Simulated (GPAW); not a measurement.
# A resonance of the S K edge of CaS (Oldhamite, Fm-3m) against bond length

The cell was scaled uniformly, with the atoms at fixed fractional places, and the S K spectrum of atom 2 (6 Ca at 2.84 Å (octahedral, site symmetry m-3m) at V × 1) was computed each time (GPAW, PBE, full core hole (charged cell), 8-atom cell with 5.7 Å between holes, 4×4×4 k points, dipole transitions, Gaussian full width 0.9 eV up to 4 eV, rising linearly to 3.5 eV at 25 eV). One of the maxima over 12 eV that can be followed through the series is drawn at random; its energy counts from each run's own zero, the lowest empty level, and is refined by a parabola through three grid points.

| volume | nearest distance R (Å) | maximum (eV) |
| --- | --- | --- |
| V × 1 | 2.843 | 16.14 |
| V × 1.03 | 2.871 | 15.78 |
| V × 1.06 | 2.899 | 15.44 |
| V × 1.09 | 2.926 | ? |

The database entry behind the starting cell differs from later determinations by our own check (0.1 to 0.3 % short, probably kX units), so it need not match the best structure at ambient conditions.

Question: A scattering resonance should follow E = a + b/R². Fit this to the given rows and predict the maximum at V × 1.09.

With x = 1/R²: 0.12372, 0.12132 and 0.11899 Å⁻², mean 0.12134; the mean of E is 15.787 eV. Σ(x − x̄)(E − Ē) = 0.001656 and Σ(x − x̄)² = 1.119e-05, so b = 148.0 eV Å² and a = 15.787 − 148.0 × 0.12134 = -2.17 eV. The line passes the given rows within 0.00 eV. At R = 2.926 Å, x = 0.11680 and E = 15.11 eV. The run gives 15.11 eV: the extrapolation misses by +0.00 eV, against a total move of 1.03 eV over the series. The offset a shouldn't be read as the rule's energy origin: the zero itself moves with volume. Over so small a range of R any smooth trend fits this form. The holes are only 5.7 Å apart, so the shape is probably not converged with cell size; no larger cell was run here. The mesh is coarse (0.28 Å⁻¹ between points), so small maxima may be mesh ripples.

Wall times in the study that this comes from, which may hold more runs than are used here (GPAW, PBE, CaS, cutoff 430 eV), all on 2 MPI ranks of Arm Neoverse V2, shared host:

| run | atoms | k-mesh | spectrum's k-mesh | empty bands | core hole | wall time |
| --- | --- | --- | --- | --- | --- | --- |
| SCF | 2 | 8×8×8 | – | – | – | 5.9 s |
| core-level spectrum | 8 | 3×3×3 | 4×4×4 | 112 | FCH | 64 s |
| core-level spectrum | 8 | 3×3×3 | 4×4×4 | 115 | FCH | 66 s |
| core-level spectrum | 8 | 3×3×3 | 4×4×4 | 119 | FCH | 70 s |
| core-level spectrum | 8 | 3×3×3 | 4×4×4 | 122 | FCH | 75 s |

[Hosts, paths, dates, database ids (printed as entryN), source tags and the programs' standing remarks are cut or masked in the printed files.]

[Lists of maxima count a maximum above −3 eV only where it reaches 4 % of the highest in the window and stands out from its surroundings by 2 % of it (1.5 % where it reaches 55 %); shoulders and weaker maxima are passed over, and of the rest the first, up to two pre-edge ones and the few strongest are named.]
